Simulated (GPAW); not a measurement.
## How GaP absorbs and reflects light

Aim: the dielectric function of GaP, and the optical constants that follow from it.

Calculated with GPAW 26.7.0; DFT, LDA, plane-wave PAW (GPAW data sets), scalar-relativistic, RPA, optical limit.

**1. Set-up**

The structure is cubic, space group F-43m (No. 216). Conventional cell: a = 5.451 Å, b = 5.451 Å, c = 5.451 Å, α = 90.00°, β = 90.00°, γ = 90.00°. Nearest to Ga lie 4 P at 2.36 Å. P has 4 Ga at 2.36 Å nearest. Farther neighbours are not listed.

As a file:

```cif
data_structure
_symmetry_space_group_name_H-M 'F-43m'
_symmetry_Int_Tables_number 216
_cell_length_a 5.4505
_cell_length_b 5.4505
_cell_length_c 5.4505
_cell_angle_alpha 90.000
_cell_angle_beta 90.000
_cell_angle_gamma 90.000
_cell_volume 161.92
loop_
_atom_site_label
_atom_site_type_symbol
_atom_site_symmetry_multiplicity
_atom_site_Wyckoff_symbol
_atom_site_fract_x
_atom_site_fract_y
_atom_site_fract_z
_atom_site_occupancy
Ga1 Ga 4 a 0.00000 0.00000 0.00000 1
P1 P 4 c 0.25000 0.25000 0.25000 1
```

**2. Dielectric function, RPA**

Local fields let the induced charge screen the field inside the cell, which as a rule lowers ε, most along directions where the density is uneven.

df.py reads:

```python
from gpaw.response.df import DielectricFunction

df = DielectricFunction('full.gpw', frequencies={'type': 'nonlinear', 'domega0': 0.03, 'omega2': 8},
                        ecut=50,
                        eta=0.15,
                        nbands=25,
                        txt='df.txt')
for direction in ['x', 'z']:
    df.get_dielectric_function(xc='RPA', direction=direction, filename=f'df_{direction}.csv')
```

The run is started by

```sh
> OMP_NUM_THREADS=1 python df.py
```

Numbers of over 12 decimals in the logs are rounded to 6 here.

Output:

```text
Using integrator: PointIntegrator
NonLinearFrequencyDescriptor(from 0.000 to 43.870 eV, 448 points)
Nonperiodic BCs:  [False False False]
Using integrator: PointIntegrator
NonLinearFrequencyDescriptor(from 0.000 to 43.870 eV, 448 points)
Nonperiodic BCs:  [False False False]

Calculating chi0 body with:
    Ground state adapter containing:
    Number of spins: 1
    Number of kpoints: 1331
    Number of irreducible kpoints: 56
    Number of completely occupied states: 4
    Number of partially occupied states: 4

    Linear response parametrization:
    q_c: [0.0, 0.0, 0.0]
    Number of frequency points: 448
    Planewave cutoff: 50.0
    Number of bands: 25
    Number of planewaves: 27
    Broadening (eta): 0.15

Integrating chi0 body.

Symmetries of q_c:
    Direct symmetries (Uq -> q): 24
    Indirect symmetries (TUq -> q): 24
In total 48 allowed symmetries.

56 groups of equivalent kpoints. 95.792637% reduction.

Integral kind: spectral function

Calculating chi0 optical extensions with:
    Ground state adapter containing:
    Number of spins: 1
    Number of kpoints: 1331
    Number of irreducible kpoints: 56
    Number of completely occupied states: 4
    Number of partially occupied states: 4

    Linear response parametrization:
    Number of frequency points: 448
    Planewave cutoff: 50.0
    Number of bands: 25
    Number of planewaves: 27
    Broadening (eta): 0.15
Integrating chi0 head and wings.

Symmetries of q_c:
    Direct symmetries (Uq -> q): 24
    Indirect symmetries (TUq -> q): 24
In total 48 allowed symmetries.

56 groups of equivalent kpoints. 95.792637% reduction.

Integral kind: spectral function wings
```

Run time: 3 s. Hardware: 1 thread of Arm Neoverse V2, shared host; peak memory 0.21 GiB.

Numbers from this step:

| Item | Value |
| --- | --- |
| electronic dielectric constant ε∞, mean over x, y and z (by symmetry where fewer were run) | 10.43 |
| main peak of Im epsilon, first axis | 4.348 eV |

Some rows of df_x.csv (energy; Re and Im without local fields; Re and Im with them):

```text
0.000000, 11.385772, -0.000000, 10.429859, -0.000000
0.429336, 11.520985, 0.097506, 10.554176, 0.089762
0.878195, 11.992410, 0.232068, 10.989212, 0.215055
1.347938, 13.059752, 0.549635, 11.985178, 0.521406
1.840057, 14.128907, 1.354126, 12.882487, 1.307252
2.356191, 18.107739, 4.981256, 16.584791, 4.770053
2.898142, 13.265827, 8.551087, 11.512552, 8.206277
3.467895, 15.402993, 12.095882, 13.007374, 10.870883
4.067647, 16.626899, 21.833787, 14.196363, 17.167599
4.699832, -2.108946, 12.092486, -2.458680, 10.435731
5.367152, -7.528168, 14.972894, -5.575457, 14.355570
6.072622, -6.291944, 6.381777, -5.572632, 5.984129
6.819608, -4.758011, 5.421984, -3.541675, 5.110050
7.611886, -4.162763, 3.240561, -3.539474, 3.322728
8.453705, -3.048575, 2.397675, -2.507842, 2.296154
9.349861, -2.321920, 2.155110, -1.541964, 2.084694
10.305790, -1.717656, 1.311333, -1.320106, 1.337022
11.327680, -1.289438, 0.761638, -1.094732, 0.850478
12.422601, -0.995824, 0.510917, -0.859185, 0.633049
13.598673, -0.635771, 0.436648, -0.447257, 0.518589
```

Values under the direct gap are tails of Lorentzian lines. Im ε, E ∥ x or z against photon energy; read off at these points:

photon energy (eV), Im ε, E ∥ x or z and a bar:
```
    0.000        0.0 
    0.250        0.1 
    0.500        0.1 
    0.750        0.2 
    1.000        0.3 
    1.250        0.4 
    1.500        0.8 #
    1.750        1.5 ##
    2.000        1.4 ##
    2.250        3.1 ###
    2.500        6.1 #######
    2.702       11.6 #############
    2.750       11.3 ############
    3.000        8.1 #########
    3.250       10.0 ###########
    3.500       11.3 ############
    3.750       13.0 ##############
    4.000       14.7 ################
    4.250       24.8 ###########################
    4.334       27.6 ##############################
    4.500       19.0 #####################
    4.750       10.2 ###########
    5.000       12.7 ##############
    5.250       16.9 ##################
    5.500       11.7 #############
    5.750       10.0 ###########
    6.000        6.6 #######
    6.250        5.4 ######
    6.500        5.4 ######
    6.750        5.2 ######
    7.000        4.7 #####
    7.250        4.7 #####
    7.500        3.6 ####
    7.750        2.9 ###
    8.000        2.6 ###
    8.250        2.7 ###
    8.500        2.2 ##
    8.750        2.1 ##
    9.000        1.8 ##
    9.250        2.0 ##
    9.500        2.1 ##
    9.750        1.8 ##
   10.000        1.4 ##
   10.250        1.3 #
   10.500        1.4 ##
   10.750        1.5 ##
   11.000        1.1 #
   11.250        0.8 #
   11.500        0.9 #
   11.750        0.9 #
   12.000        0.8 #
   12.250        0.8 #
   12.500        0.6 #
   12.750        0.7 #
   13.000        0.6 #
   13.250        0.5 #
   13.500        0.5 #
   13.750        0.5 #
```

The Re ε, E ∥ x or z by photon energy:

| photon energy (eV) | Re ε, E ∥ x or z |
| --- | --- |
| 0.0 | 10.4 |
| 0.5 | 10.6 |
| 1.0 | 11.2 |
| 1.5 | 12.5 |
| 2.0 | 14.0 |
| 2.5 | 16.9 |
| 3.0 | 12.9 |
| 3.5 | 13.0 |
| 4.0 | 13.7 |
| 4.5 | -7.04 |
| 5.0 | 2.17 |
| 5.5 | -6.19 |
| 6.0 | -6.24 |
| 6.5 | -3.63 |
| 7.0 | -3.35 |
| 7.5 | -3.58 |
| 8.0 | -2.66 |
| 8.5 | -2.44 |
| 9.0 | -1.85 |
| 9.5 | -1.73 |
| 10.0 | -1.74 |
| 10.5 | -1.32 |
| 11.0 | -1.52 |
| 11.5 | -0.991 |
| 12.0 | -0.930 |
| 12.5 | -0.780 |
| 13.0 | -0.662 |
| 13.5 | -0.482 |

The reflectivity at normal incidence, E ∥ x or z has structure finer than the step of the table below, so its rows give means over 0.5 eV, whole bins alone (the curve runs from 0 to 14.0 eV). Peaks (eV: height): 2.66: 41.6, 4.47: 61.3, 5.97: 62.1, 7.73: 57.4, 9.96: 52.2, 11.10: 56.3, 12.42: 52.4.

The reflectivity at normal incidence, E ∥ x or z by photon energy; means over each step:

| photon energy (eV) | reflectivity at normal incidence, E ∥ x or z (%) |
| --- | --- |
| 0.5 | 28.1 |
| 1.0 | 29.2 |
| 1.5 | 31.2 |
| 2.0 | 33.7 |
| 2.5 | 39.3 |
| 3.0 | 37.6 |
| 3.5 | 40.1 |
| 4.0 | 45.1 |
| 4.5 | 56.1 |
| 5.0 | 45.5 |
| 5.5 | 57.0 |
| 6.0 | 59.4 |
| 6.5 | 51.8 |
| 7.0 | 51.3 |
| 7.5 | 56.2 |
| 8.0 | 53.1 |
| 8.5 | 52.5 |
| 9.0 | 49.0 |
| 9.5 | 45.4 |
| 10.0 | 51.1 |
| 10.5 | 45.1 |
| 11.0 | 53.2 |
| 11.5 | 48.5 |
| 12.0 | 47.7 |
| 12.5 | 49.1 |
| 13.0 | 46.2 |
| 13.5 | 43.9 |

The Im ε, E ∥ x or z has structure finer than the step of the table below, so its rows give means over 0.5 eV, whole bins alone (the curve runs from 0 to 14.0 eV). Peaks (eV: height): without local fields 2.70: 12.1, 4.33: 31.8, 5.17: 19.9; with local fields 2.70: 11.6, 4.33: 27.6, 5.22: 17.2.

Values under the direct gap are tails of Lorentzian lines. Im ε, E ∥ x or z against photon energy; means over each step:

| photon energy (eV) | without local fields | with local fields |
| --- | --- | --- |
| 0.5 | 0.117 | 0.108 |
| 1.0 | 0.294 | 0.274 |
| 1.5 | 0.969 | 0.942 |
| 2.0 | 1.77 | 1.69 |
| 2.5 | 7.42 | 7.07 |
| 3.0 | 9.70 | 9.18 |
| 3.5 | 12.8 | 11.4 |
| 4.0 | 20.4 | 16.5 |
| 4.5 | 21.2 | 19.0 |
| 5.0 | 16.2 | 13.3 |
| 5.5 | 13.3 | 12.3 |
| 6.0 | 7.60 | 7.19 |
| 6.5 | 6.08 | 5.36 |
| 7.0 | 5.03 | 4.85 |
| 7.5 | 3.54 | 3.63 |
| 8.0 | 2.85 | 2.70 |
| 8.5 | 2.40 | 2.31 |
| 9.0 | 1.97 | 1.88 |
| 9.5 | 1.92 | 2.02 |
| 10.0 | 1.32 | 1.49 |
| 10.5 | 1.29 | 1.42 |
| 11.0 | 0.862 | 1.12 |
| 11.5 | 0.793 | 0.899 |
| 12.0 | 0.687 | 0.833 |
| 12.5 | 0.541 | 0.650 |
| 13.0 | 0.494 | 0.606 |
| 13.5 | 0.425 | 0.520 |

The refractive index n and extinction k by photon energy:

| photon energy (eV) | n | k |
| --- | --- | --- |
| 0.0 | 3.23 | 0 |
| 0.5 | 3.26 | 0.0163 |
| 1.0 | 3.34 | 0.0394 |
| 1.5 | 3.54 | 0.119 |
| 2.0 | 3.74 | 0.187 |
| 2.5 | 4.18 | 0.733 |
| 3.0 | 3.75 | 1.08 |
| 3.5 | 3.89 | 1.45 |
| 4.0 | 4.11 | 1.79 |
| 4.5 | 2.57 | 3.70 |
| 5.0 | 2.74 | 2.31 |
| 5.5 | 1.87 | 3.11 |
| 6.0 | 1.20 | 2.77 |
| 6.5 | 1.20 | 2.25 |
| 7.0 | 1.10 | 2.13 |
| 7.5 | 0.862 | 2.08 |
| 8.0 | 0.733 | 1.79 |
| 8.5 | 0.661 | 1.70 |
| 9.0 | 0.599 | 1.49 |
| 9.5 | 0.712 | 1.50 |
| 10.0 | 0.512 | 1.41 |
| 10.5 | 0.562 | 1.28 |
| 11.0 | 0.410 | 1.30 |
| 11.5 | 0.425 | 1.08 |
| 12.0 | 0.403 | 1.05 |
| 12.5 | 0.317 | 0.938 |
| 13.0 | 0.338 | 0.881 |
| 13.5 | 0.328 | 0.768 |

From ε follow the optical constants at some laser and lamp lines:

| wavelength (nm) | n | k | R (%) | 1/α |
| --- | --- | --- | --- | --- |
| 1064 | 3.39 | 0.052 | 29.7 | 1.6 µm |
| 800 | 3.56 | 0.144 | 31.6 | 442 nm |
| 633 | 3.70 | 0.178 | 33.1 | 282 nm |
| 450 | 3.83 | 1.462 | 39.8 | 25 nm |
| 405 | 3.83 | 1.150 | 37.9 | 28 nm |
| 365 | 3.81 | 1.346 | 38.9 | 22 nm |
| 308 | 4.18 | 1.855 | 44.8 | 13 nm |

Below the direct gap, k and the depth come from the tails of the Lorentzian lines, not from transitions.

Rows near the edge hang on the gap, which this functional as a rule makes too small, and phonon-assisted absorption is left out.

**3. What came out**

| Quantity | Value |
| --- | --- |
| electronic dielectric constant ε∞, mean over x, y and z (by symmetry where fewer were run) (RPA) | 10.4 |
| main peak of Im epsilon, first axis | 4.35 eV |

In words: At this level (LDA, RPA) GaP has ε∞ = 10.4 and n = 3.30 at 1550 nm, and Im ε peaks at 4.3 eV. Local fields change the static value along x from 11.39 to 10.43 (-8 %). Distinct maxima of Im ε, read by a parabola through the highest points, lie at 2.71 eV (12), 4.35 eV (28) and 5.21 eV (17). Excitons and phonon-assisted transitions are missing; LDA gaps are as a rule too small, which pulls the onset down and ε∞ up. The sum runs over mesh points, so small or evenly spaced maxima can still be ripples of the mesh.

[Machine, clock and banner lines and Python warnings are left out of the logs.]

[Logs are printed without paths, hosts, clocks, repeated set-up lines and the standing remarks that a program may print on its own settings, such as how far it seeks lower states.]

[Hosts, paths, dates, database ids (printed as entryN), source tags and the programs' standing remarks are cut or masked in the printed files.]
